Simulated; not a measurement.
## PbSe (Clausthalite, Fm-3m) under uniaxial strain along [001]

Aim: how do the optical modes of PbSe (Clausthalite, Fm-3m) shift and split under this strain?

Method: DFT PBE, scalar-relativistic, plane waves, PAW; PAW set soft_1.

## Step 1: Starting point

The structure is cubic, space group Fm-3m (No. 225). Conventional cell: a = 6.121 Å, b = 6.121 Å, c = 6.121 Å, α = 90.00°, β = 90.00°, γ = 90.00°. Se has 6 Pb at 3.06 Å nearest. Nearest to Pb lie 6 Se at 3.06 Å. Farther neighbours and most contacts between anions are not listed.

## Step 2: Bringing the structure to rest

Harmonic phonons are second derivatives at a point where the forces vanish, and they are wanted at zero stress, so atoms and cell are relaxed first.

Contents of input.yaml:

```yaml
crystal:
  lattice:
    - [0.0, 3.06065, 3.06065]
    - [3.06065, 0.0, 3.06065]
    - [3.06065, 3.06065, 0.0]
  atoms:
    - { symbol: Se, position: [0.5, 0.5, 0.5] }
    - { symbol: Pb, position: [0.0, 0.0, 0.0] }
kpoints:
  mp_grid: { grid: [10, 10, 10] }
hamiltonian:
  xc: pbe
  pseudopotentials: { kind: paw, paw: { folder: soft_1 } }
scf:
  occupations: { method: gaussian, width: 0.01 }
output:
  forces: true
  stress: true
  eigenvalues: true
  write_density: true
  write_potential: true
  elf: true
  volumetric_format: npy
relax:
  adjacent_minimum: "off"
  f_tol: 0.005
  max_steps: 80
  cell: { stress_tol: 0.05 }
```

Started as:

```bash
> dft run input.yaml --threads 4 --pin off --max-ram 10240MiB --backend cpu --events-out ev --progress --plain --runs-dir out
```

Numbers of over 12 decimals in the logs are rounded to 6 here.

What it wrote:

```text
Engine: dft, x86_64-unknown-linux-gnu
Pseudopotentials: kind: paw
Pseudopotential: Se, paw, valence charge 16, recommended cutoff 420 eV (normal), soft_1/Se.paw
Pseudopotential: Pb, paw, valence charge 14, recommended cutoff 420 eV (normal), soft_1/Pb.paw
Functional definition: PBE
  parameter kappa = 0.804
  parameter beta = 0.066725
  exchange = pbe_x(kappa = kappa, mu = beta*pi^2/3)
  correlation = pbe_c(beta = beta)
Crystal: 2 atoms, lattice volume = 57.342 Å³
Basis set: ecut = 420 eV, 1139 PW (Γ), exchange–correlation on 60×60×60 points (8 copies of the dense FFT grid, shifted against one another)
Bands: 19, of which v1, the nominal top of the filled ones, is band 15 counted from 1 (14 counted from 0)
Symmetry: 48 space group operations
Space group: Fm-3m (ITA 225), of the structure as read, at distance tolerance 3.9e-5 Å
k-points: 47 of 1000
Non-local potential: Se, projectors of the file, l = 0: 2, l = 1: 2, l = 2: 3, l = 3: 1
Non-local potential: Pb, projectors of the file, l = 0: 2, l = 1: 2, l = 2: 2, l = 3: 1
PAW form: soft (Blöchl's): semilocal exchange-correlation on the pseudo side does not see the compensation charge
PAW one-centre angular grid: Se, 590 points (default); XC on 64 Gauss nodes
PAW one-centre angular grid: Pb, 590 points (default); XC on 64 Gauss nodes
Initial density: superposition of atomic densities (chi_scale 0.1, normalization cell, long waves kept (reshape's long-wave potential 0.00 eV rms))
Initial wavefunctions: pseudopotential atomic-orbital guess
Functional: x = pbe(κ = 0.804, μ = 0.219515), c = pbe(β = 0.066725)
SCF iter   1: F=—  HF=-17379.120430 eV  |F-HF|=—  |Δ(HF+E_count)|=         —  Δρ=2.12e-2  dr2=4.06e-1  ethr=3.10e-3  ⟨swp⟩=7.2  Hψ=4697  notcnv=0
preconditioner: auto → none  [insulator: Δε(μ)=0.450 eV  Ē_g=15.248 eV  σ=0.010 eV  W_gap=1.00  n_scr=14 (ndim 8)  ℏωp=21.9 eV  f_vac=0.000  D(μ)=0.00/eV (n_scr^D=0)  ε∞_Penn≈3.1]
SCF iter   2: F=—  HF=-17379.050653 eV  |F-HF|=—  |Δ(HF+E_count)|=   6.98e-2  Δρ=1.07e-2  dr2=1.01e-1  ethr=1.35e-3  ⟨swp⟩=2.0  Hψ=1452  notcnv=0
SCF iter   3: F=—  HF=-17379.032022 eV  |F-HF|=—  |Δ(HF+E_count)|=   1.86e-2  Δρ=1.44e-3  dr2=1.03e-3  ethr=3.38e-4  ⟨swp⟩=2.6  Hψ=1314  notcnv=0
SCF iter   4: F=—  HF=-17379.031314 eV  |F-HF|=—  |Δ(HF+E_count)|=   7.08e-4  Δρ=3.86e-4  dr2=2.64e-5  ethr=3.43e-6  ⟨swp⟩=2.2  Hψ=2127  notcnv=0
SCF iter   5: F=—  HF=-17379.031382 eV  |F-HF|=—  |Δ(HF+E_count)|=   6.83e-5  Δρ=1.04e-4  dr2=3.29e-6  ethr=8.80e-8  ⟨swp⟩=2.0  Hψ=1783  notcnv=0
SCF iter   6: F=—  HF=-17379.031385 eV  |F-HF|=—  |Δ(HF+E_count)|=   2.76e-6  Δρ=2.71e-5  dr2=1.47e-7  ethr=1.10e-8  ⟨swp⟩=2.0  Hψ=1598  notcnv=0
SCF iter   7: F=-17379.031386 eV  HF=-17379.031386 eV  |F-HF|=5.57e-9  |Δ(HF+E_count)|=   6.71e-7  Δρ=4.09e-6  dr2=5.71e-9  ethr=3.33e-10  ⟨swp⟩=9.1  Hψ=6144  notcnv=0
SCF 1 converged in 7 iterations: F = -17379.031386 eV  dr2 = 5.71e-9
  greatest PAW one-centre occupation: 1.000 electrons in one spin orbital (limit 2), on the Se atom at site 0 (counted from 0), in its partial waves of l = 2
relax step   1: F+E_penalty+E_count = -17379.03138568 eV  Δ(F+E_penalty+E_count) = +0.000e0 eV  max|allowed force component| = 2.761e-30 eV/Å  Δτ_max = 0.0000 Å  P = +2.434 GPa  Ω = 57.342 Å³  (7 SCF iters, dr2 threshold 1.00e-7 eV, accepted)
Crystal: 2 atoms, lattice volume = 61.386 Å³
Basis set: ecut = 420 eV, 1243 PW (Γ), exchange–correlation on 60×60×60 points (8 copies of the dense FFT grid, shifted against one another)
Initial density: handed on by an earlier stage of this run
Initial wavefunctions: those handed on with the density
iter 1 solved again at ethr=8.52e-6 eV; its pass at ethr=3.10e-3 eV (dr2=2.56e-3 eV) is discarded
SCF iter   1: F=—  HF=-17379.047255 eV  |F-HF|=—  |Δ(HF+E_count)|=         —  Δρ=1.42e-3  dr2=2.32e-3  ethr=8.52e-6  ⟨swp⟩=2.9  Hψ=6541  notcnv=0
preconditioner: auto → none  [insulator: Δε(μ)=0.515 eV  Ē_g=15.088 eV  σ=0.010 eV  W_gap=1.00  n_scr=14 (ndim 8)  ℏωp=21.2 eV  f_vac=0.037  D(μ)=0.00/eV (n_scr^D=0)  ε∞_Penn≈3.0]
SCF iter   2: F=—  HF=-17379.047049 eV  |F-HF|=—  |Δ(HF+E_count)|=   2.07e-4  Δρ=7.84e-4  dr2=5.42e-4  ethr=7.73e-6  ⟨swp⟩=3.0  Hψ=1457  notcnv=0
SCF iter   3: F=—  HF=-17379.047064 eV  |F-HF|=—  |Δ(HF+E_count)|=   1.57e-5  Δρ=3.46e-4  dr2=9.96e-5  ethr=1.81e-6  ⟨swp⟩=2.4  Hψ=1701  notcnv=0
SCF iter   4: F=—  HF=-17379.047095 eV  |F-HF|=—  |Δ(HF+E_count)|=   3.11e-5  Δρ=5.96e-5  dr2=1.75e-6  ethr=3.32e-7  ⟨swp⟩=2.3  Hψ=1484  notcnv=0
SCF iter   5: F=-17379.047097 eV  HF=-17379.047097 eV  |F-HF|=1.62e-7  |Δ(HF+E_count)|=   1.50e-6  Δρ=2.36e-5  dr2=1.69e-7  ethr=6.67e-10  ⟨swp⟩=11.2  Hψ=8647  notcnv=0
SCF 2 converged in 5 iterations: F = -17379.047097 eV  dr2 = 1.69e-7
relax step   2: F+E_penalty+E_count = -17379.04709698 eV  Δ(F+E_penalty+E_count) = -1.571e-2 eV  max|allowed force component| = 2.925e-30 eV/Å  Δτ_max = 0.0000 Å  P = -0.943 GPa  Ω = 61.386 Å³  energy of the carried Pulay correction = -5.029e-4 eV  (5 SCF iters, dr2 threshold 2.00e-7 eV, accepted)
Crystal: 2 atoms, lattice volume = 60.200 Å³
iter 1 solved again at ethr=9.20e-7 eV; its pass at ethr=3.10e-3 eV (dr2=2.76e-4 eV) is discarded
SCF iter   1: F=—  HF=-17379.051093 eV  |F-HF|=—  |Δ(HF+E_count)|=         —  Δρ=3.96e-4  dr2=1.75e-4  ethr=9.20e-7  ⟨swp⟩=3.0  Hψ=6430  notcnv=0
preconditioner: auto → none  [insulator: Δε(μ)=0.441 eV  Ē_g=15.165 eV  σ=0.010 eV  W_gap=1.00  n_scr=14 (ndim 8)  ℏωp=21.4 eV  f_vac=0.026  D(μ)=0.00/eV (n_scr^D=0)  ε∞_Penn≈3.0]
SCF iter   2: F=—  HF=-17379.051069 eV  |F-HF|=—  |Δ(HF+E_count)|=   2.39e-5  Δρ=2.20e-4  dr2=3.80e-5  ethr=5.82e-7  ⟨swp⟩=2.0  Hψ=1251  notcnv=0
SCF iter   3: F=—  HF=-17379.051069 eV  |F-HF|=—  |Δ(HF+E_count)|=   2.14e-7  Δρ=9.15e-5  dr2=6.63e-6  ethr=1.27e-7  ⟨swp⟩=2.2  Hψ=1205  notcnv=0
SCF iter   4: F=-17379.051070 eV  HF=-17379.051070 eV  |F-HF|=4.61e-8  |Δ(HF+E_count)|=   1.01e-6  Δρ=1.43e-5  dr2=1.42e-7  ethr=6.67e-10  ⟨swp⟩=8.2  Hψ=7123  notcnv=0
SCF 3 converged in 4 iterations: F = -17379.051070 eV  dr2 = 1.42e-7
relax step   3: F+E_penalty+E_count = -17379.05107022 eV  Δ(F+E_penalty+E_count) = -3.973e-3 eV  max|allowed force component| = 6.837e-30 eV/Å  Δτ_max = 0.0000 Å  P = -0.077 GPa  Ω = 60.200 Å³  energy of the carried Pulay correction = -3.613e-4 eV  (4 SCF iters, dr2 threshold 2.00e-7 eV, accepted)
[...]
relax step   4: F+E_penalty+E_count = -17379.05110742 eV  Δ(F+E_penalty+E_count) = -3.720e-5 eV  max|allowed force component| = 2.301e-30 eV/Å  Δτ_max = 0.0000 Å  P = +0.002 GPa  Ω = 60.097 Å³  energy of the carried Pulay correction = -3.488e-4 eV  (4 SCF iters, dr2 threshold 1.49e-8 eV, accepted)
Initial wavefunctions: pseudopotential atomic-orbital guess (no wavefunctions were taken with the density)
iter 1 solved again at ethr=5.80e-8 eV; its pass at ethr=3.10e-3 eV (dr2=1.74e-5 eV) is discarded
SCF iter   1: F=—  HF=-17379.044202 eV  |F-HF|=—  |Δ(HF+E_count)|=         —  Δρ=7.42e-4  dr2=1.23e-5  ethr=5.80e-8  ⟨swp⟩=3.2  Hψ=7326  notcnv=0
preconditioner: auto → none  [insulator: Δε(μ)=0.444 eV  Ē_g=15.170 eV  σ=0.010 eV  W_gap=1.00  n_scr=14 (ndim 8)  ℏωp=21.4 eV  f_vac=0.026  D(μ)=0.00/eV (n_scr^D=0)  ε∞_Penn≈3.0]
SCF iter   2: F=—  HF=-17379.049700 eV  |F-HF|=—  |Δ(HF+E_count)|=   5.50e-3  Δρ=3.73e-4  dr2=5.14e-6  ethr=4.09e-8  ⟨swp⟩=2.0  Hψ=1312  notcnv=0
SCF iter   3: F=—  HF=-17379.050878 eV  |F-HF|=—  |Δ(HF+E_count)|=   1.18e-3  Δρ=2.12e-4  dr2=7.35e-7  ethr=1.71e-8  ⟨swp⟩=2.0  Hψ=1128  notcnv=0
SCF iter   4: F=—  HF=-17379.051424 eV  |F-HF|=—  |Δ(HF+E_count)|=   5.46e-4  Δρ=4.98e-5  dr2=5.89e-8  ethr=2.45e-9  ⟨swp⟩=2.0  Hψ=1590  notcnv=0
SCF iter   5: F=—  HF=-17379.051454 eV  |F-HF|=—  |Δ(HF+E_count)|=   3.05e-5  Δρ=6.60e-6  dr2=3.15e-9  ethr=1.96e-10  ⟨swp⟩=2.0  Hψ=1598  notcnv=0
SCF iter   6: F=—  HF=-17379.051455 eV  |F-HF|=—  |Δ(HF+E_count)|=   5.00e-7  Δρ=6.55e-7  dr2=1.03e-10  ethr=1.05e-11  ⟨swp⟩=2.0  Hψ=1087  notcnv=0
SCF iter   7: F=-17379.051455 eV  HF=-17379.051455 eV  |F-HF|=0.00e0  |Δ(HF+E_count)|=   3.11e-9  Δρ=7.77e-8  dr2=7.35e-12  ethr=1.00e-12  ⟨swp⟩=6.2  Hψ=4049  notcnv=0
SCF 5 converged in 7 iterations: F = -17379.051455 eV  dr2 = 7.35e-12
relax step   5: F+E_penalty+E_count = -17379.05145482 eV  Δ(F+E_penalty+E_count) = -3.474e-4 eV  max|allowed force component| = 2.695e-30 eV/Å  Δτ_max = 0.0000 Å  P = +0.001 GPa  Ω = 60.097 Å³  stress off target by 1.08e-3 GPa  SCF on the basis re-selected at this cell (its energy is not comparable with the rows above)  (7 SCF iters)
basis re-selected at this cell: Δ(F+E_penalty+E_count) = -3.474e-4 eV, ΔP = -0.001 GPa vs the last step (what re-selecting the basis moved, of the pressure what is left beyond the Pulay correction that the steps carried, after the strain that the cell walked since its last selection, with what the two solves' SCF thresholds leave and, on support functions, any second-order correction that the steps lacked; it is no m [...]
SCF converged after 7 iterations
Free energy (F): -17379.051455 eV
Harris-Foulkes:  -17379.051455 eV  (|F-HF|=0.00e0)
Internal energy: -17379.051455 eV  (E = F + TS)
E sigma→0 (E₀):  -17379.051455 eV
Fermi energy:    8.398256 eV
--- Per-component energies (eV) ---
  E_band       = -444.837692
  E_kinetic    = 401.652316
  E_local      = -3793.809081  (includes V_loc(G=0)·N_el)
  E_nonlocal   = -49.219472
  E_hartree    = 1839.663699
  E_xc         = -291.493776
  E_vxc        = -228.828522  (∫ρ·V_xc dr)
  E_paw        = -12520.877986  (= ΣΔE_a)
  E_vpaw       = -453.960052  (= ΣTr[D̂ρ^β])
  E_aug_tail   = -0.000369  (compensation charges beyond the density's cutoff)
  E_ewald      = -2964.966787
  E_smearing   = -0.000000  (= −TS)
  E_closure    = -0.000000  (closes the sum)
  Σ components = -17379.051455   (vs F -17379.051455, Δ=0.00e0)
--- Forces (eV/Å), atoms counted from 1 ---
  atom   1  Se    -0.00000000     0.00000000     0.00000000
  atom   2  Pb    -0.00000000     0.00000000    -0.00000000
  max |Σ_I F_I| component: 6.18e-30 eV/Å
--- Stress (GPa, compression-positive) ---
        0.001082      -0.000000      -0.000000
       -0.000000       0.001082       0.000000
       -0.000000      -0.000000       0.001082
  P = ⅓ Tr σ = 0.0011 GPa (0.011 kbar)
--- Band table (eV; the first three rows and the last of 47) ---
  k-point 0: bands = [... 11 lower, 1.8349, 6.5435, 6.5435, 6.5435, 12.8218, 12.8218, 12.8218, 14.8357]
  k-point 1: bands = [... 11 lower, 1.6164, 6.5677, 6.5677, 6.6934, 12.1117, 12.3991, 12.3991, 14.6866]
  k-point 2: bands = [... 11 lower, 1.0734, 6.6397, 6.6397, 7.0451, 10.9378, 11.5711, 11.5711, 14.6621]
  k-point 46: bands = [... 11 lower, 0.4044, 4.0911, 4.5863, 7.1670, 10.5627, 12.8439, 13.4075, 15.0875]
--- Relaxed structure (4 steps of the walk, 4 accepted, 1 SCFs on fresh bases) ---
  F+E_penalty+E_count = -17379.05145482 eV   max|allowed force component| = 2.695e-30 eV/Å   (the final SCF, on the basis selected at the relaxed cell)
  cell:  # Å, volume = 60.0966 Å³
    - [0, 3.108899, 3.108899]
    - [3.108899, 0, 3.108899]
    - [3.108899, 3.108899, 0]
  atoms:
    - { symbol: Se, position: [0.5, 0.5, 0.5] }
    - { symbol: Pb, position: [0, 0, 0] }
```

It took 8.9 s on 4 threads of AMD EPYC (Zen 3), shared host; peak memory 0.43 GiB; 27 s of CPU time.

Step by step:

| step | energy less that of the first step (eV) | largest force component (eV/Å) | pressure (GPa) | volume (Å³) |
| --- | --- | --- | --- | --- |
| 1 | 0.0000 | 0.0000 | 2.43 | 57.34 |
| 2 | -0.0157 | 0.0000 | -0.94 | 61.39 |
| 3 | -0.0197 | 0.0000 | -0.08 | 60.20 |
| 4 | -0.0197 | 0.0000 | 0.00 | 60.10 |
| 5* | -0.0201 | 0.0000 | 0.00 | 60.10 |

Relaxation steps marked * repeat the geometry before them on a plane-wave basis chosen anew for their cell, so energy and pressure can jump there.

Forces are held to the 48 operations that the run works with; a distortion that breaks them can't arise in this run.

| conventional cell, symmetrised | before | after | change |
| --- | --- | --- | --- |
| a (Å) | 6.121 | 6.218 | +1.6 % |
| b (Å) | 6.121 | 6.218 | +1.6 % |
| c (Å) | 6.121 | 6.218 | +1.6 % |
| volume (Å³/atom) | 28.67 | 30.05 | +4.8 % |

Final coordinates:

```xyz
2
Lattice="0.0000 3.1089 3.1089 3.1089 0.0000 3.1089 3.1089 3.1089 0.0000" Properties=species:S:1:pos:R:3 pbc="T T T"
Se    3.1089    3.1089    3.1089
Pb    0.0000    0.0000    0.0000
```

Numbers from this step:

```
pressure          : 0.001082 GPa
gap on the k-mesh : 0.4403 eV
volume per atom   : 30.05 Å³
```

Valence density in the ac plane of the conventional cell at fractional y = 0.000, with atoms of Se and Pb within 0.2 Å of it. It is the smooth field of the valence electrons, not physical close to the nuclei.

Ten steps, logarithmic in the rise over the least value, from '0' (0 e/Å³) to '9' (43 e/Å³), each cell a mean:
```
54210125873100145
43100012432100124
21000001111000011
00000000000000000
00000000000000000
11000001211000011
32100013442100123
85210134554100137
96210135654200148
63100024543100125
21100012331000012
10000000110000001
00000000000000000
10000000110000001
32100011221000012
54200013652100134
65310126983100245
```
Columns run along a (6.2 Å), rows up along c (6.2 Å), edges of the conventional cell, whose origin can differ from the input's. Atoms in or near the plane, at fractional coordinates: Se at (0.50, 0.00), Se at (0.00, 0.50), Pb at (0.00, 0.00), Pb at (0.50, 0.50).

ELF in the ac plane of the conventional cell at fractional y = 0.000, with atoms of Se and Pb within 0.2 Å of it. It is the smooth field of the valence electrons, not physical close to the nuclei.

Ten even steps from '_' (0.02) to '@' (0.77), each cell a mean:
```
__::++----%%@@##--++@@@@++--====..
--++++----##@@@@%%@@@@@@==::==++==
====--....++%%@@@@@@@@**::..::====
--::..____::==++****++--..__..::--
**++--..____..::----::..__..::==++
@@@@%%==....--========::..--**@@@@
%%@@@@##::--++++====++==::++@@@@@@
--##@@%%----++::__..====--**@@@@++
..**@@%%----++..____====--**@@%%--
**%%@@##----++--..::++==::++@@@@##
@@@@@@**::::==++++++++--..==%%@@@@
%%%%**--....::--------..__::++##%%
==--::..__..::------::..____..----
----::....--**##%%%%##==..__..----
++++==::::**@@@@@@@@@@%%--..--++++
::==++----%%@@%%**##@@@@++::==++::
__::++--==%%@@**..--%%@@**--==--__
```
Columns run along a (6.2 Å), rows up along c (6.2 Å), edges of the conventional cell, whose origin can differ from the input's. Atoms in or near the plane, at fractional coordinates: Se at (0.50, 0.00), Se at (0.00, 0.50), Pb at (0.00, 0.00), Pb at (0.50, 0.50).

Electrostatic potential energy in the ac plane of the conventional cell at fractional y = 0.000, with atoms of Se and Pb within 0.2 Å of it. With pseudopotentials it is smooth inside the atoms' cores, unlike the true potential.

Ten even steps from '_' (-33 eV) to '@' (12 eV), each cell a mean:
```
____::##@@%%**##@@%%++##@@%%++____
__..++%%@@@@##++++++**%%@@@@##--__
++**%%@@@@@@@@%%####%%@@@@@@%%##++
%%@@@@@@@@@@@@@@@@@@@@@@@@@@@@@@%%
@@@@@@@@@@@@@@@@%%%%@@@@@@@@@@@@@@
##%%@@@@@@@@%%**++++##@@@@@@@@%%##
++++##@@@@%%++..____--##@@@@%%**++
@@****%%@@##::________++%%@@##++%%
@@##++%%@@##..__..____++%%@@##++@@
##++**@@@@%%--______..**@@@@%%++##
++**%%@@@@@@##--..::++%%@@@@@@##**
%%@@@@@@@@@@@@%%####%%@@@@@@@@@@%%
@@@@@@@@@@@@@@@@@@@@@@@@@@@@@@@@@@
##%%@@@@@@@@@@@@%%%%@@@@@@@@@@%%##
::==##@@@@@@%%**++**##@@@@@@%%++::
____==%%@@@@**++##**++%%@@@@**..__
..__::##@@%%++##@@@@++##@@%%++____
```
Columns run along a (6.2 Å; values clipped at the 3rd and 97th percentile), rows up along c (6.2 Å), edges of the conventional cell, whose origin can differ from the input's. Atoms in or near the plane, at fractional coordinates: Se at (0.50, 0.00), Se at (0.00, 0.50), Pb at (0.00, 0.00), Pb at (0.50, 0.50).

In this step the volume went from 28.67 to 30.05 Å³/atom.

## Step 3: Tight relaxation

A first tight relaxation and response on 12×12×12 k points, not shown, drew a warning on the mesh, so the tight relaxation is repeated on 16×16×16 points.

Contents of input.yaml:

```yaml
crystal:
  lattice:
    - [0.0, 3.1088988456, 3.1088988456]
    - [3.1088988456, 0.0, 3.1088988456]
    - [3.1088988456, 3.1088988456, 0.0]
  atoms:
    - { symbol: Se, position: [0.5, 0.5, 0.5] }
    - { symbol: Pb, position: [0.0, 0.0, 0.0] }
kpoints:
  mp_grid: { grid: [16, 16, 16] }
hamiltonian:
  xc: pbe
  pseudopotentials: { kind: paw, paw: { folder: soft_1 } }
scf:
  occupations: { method: fixed }
output:
  forces: true
  stress: true
  eigenvalues: true
relax:
  adjacent_minimum: "off"
  f_tol: 0.001
  max_steps: 60
  cell: { stress_tol: 0.01 }
```

What it wrote:

```text
[...]
Crystal: 2 atoms, lattice volume = 60.097 Å³
Basis set: ecut = 420 eV, 1211 PW (Γ), exchange–correlation on 60×60×60 points (8 copies of the dense FFT grid, shifted against one another)
Bands: 19, of which v1, the nominal top of the filled ones, is band 15 counted from 1 (14 counted from 0)
Symmetry: 48 space group operations
[...]
k-points: 145 of 4096
[...]
k-point 144: bands = [... 11 lower, 0.3597, 4.3288, 4.3288, 7.5077, 10.1402, 13.1277, 13.1277, 15.8628]
--- Relaxed structure (1 steps of the walk, 1 accepted, 1 SCFs on fresh bases) ---
[...]
cell:  # Å, volume = 60.0966 Å³
    - [0.0, 3.1088988456, 3.1088988456]
    - [3.1088988456, 0.0, 3.1088988456]
    - [3.1088988456, 3.1088988456, 0.0]
  atoms:
    - { symbol: Se, position: [0.5, 0.5, 0.5] }
    - { symbol: Pb, position: [0.0, 0.0, 0.0] }
[key lines of the parts left out:]
SCF converged after 6 iterations
Free energy (F): -17379.051282 eV
Fermi energy:    8.178268 eV
P = ⅓ Tr σ = 0.0040 GPa (0.040 kbar)
```

Elapsed: 9.3 s, on 4 threads; peak memory 0.49 GiB.

Little changed from the start: no atom moved by 0.005 Å and no cell edge by 0.1 %.

This step gave:

```
pressure          : 0.004046 GPa
gap on the k-mesh : 0.4402 eV
```

The forces vanish by symmetry and the pressure is 0.004 GPa, within the tolerances set. The cell now holds 30.05 Å³/atom.

(Continued in part 2 of 3.)

[Logs are printed without paths, hosts, clocks, repeated set-up lines and the standing remarks that a program may print on its own settings, such as how far it seeks lower states.]

[Hosts, paths, dates, database ids (printed as entryN), source tags and the programs' standing remarks are cut or masked in the printed files.]
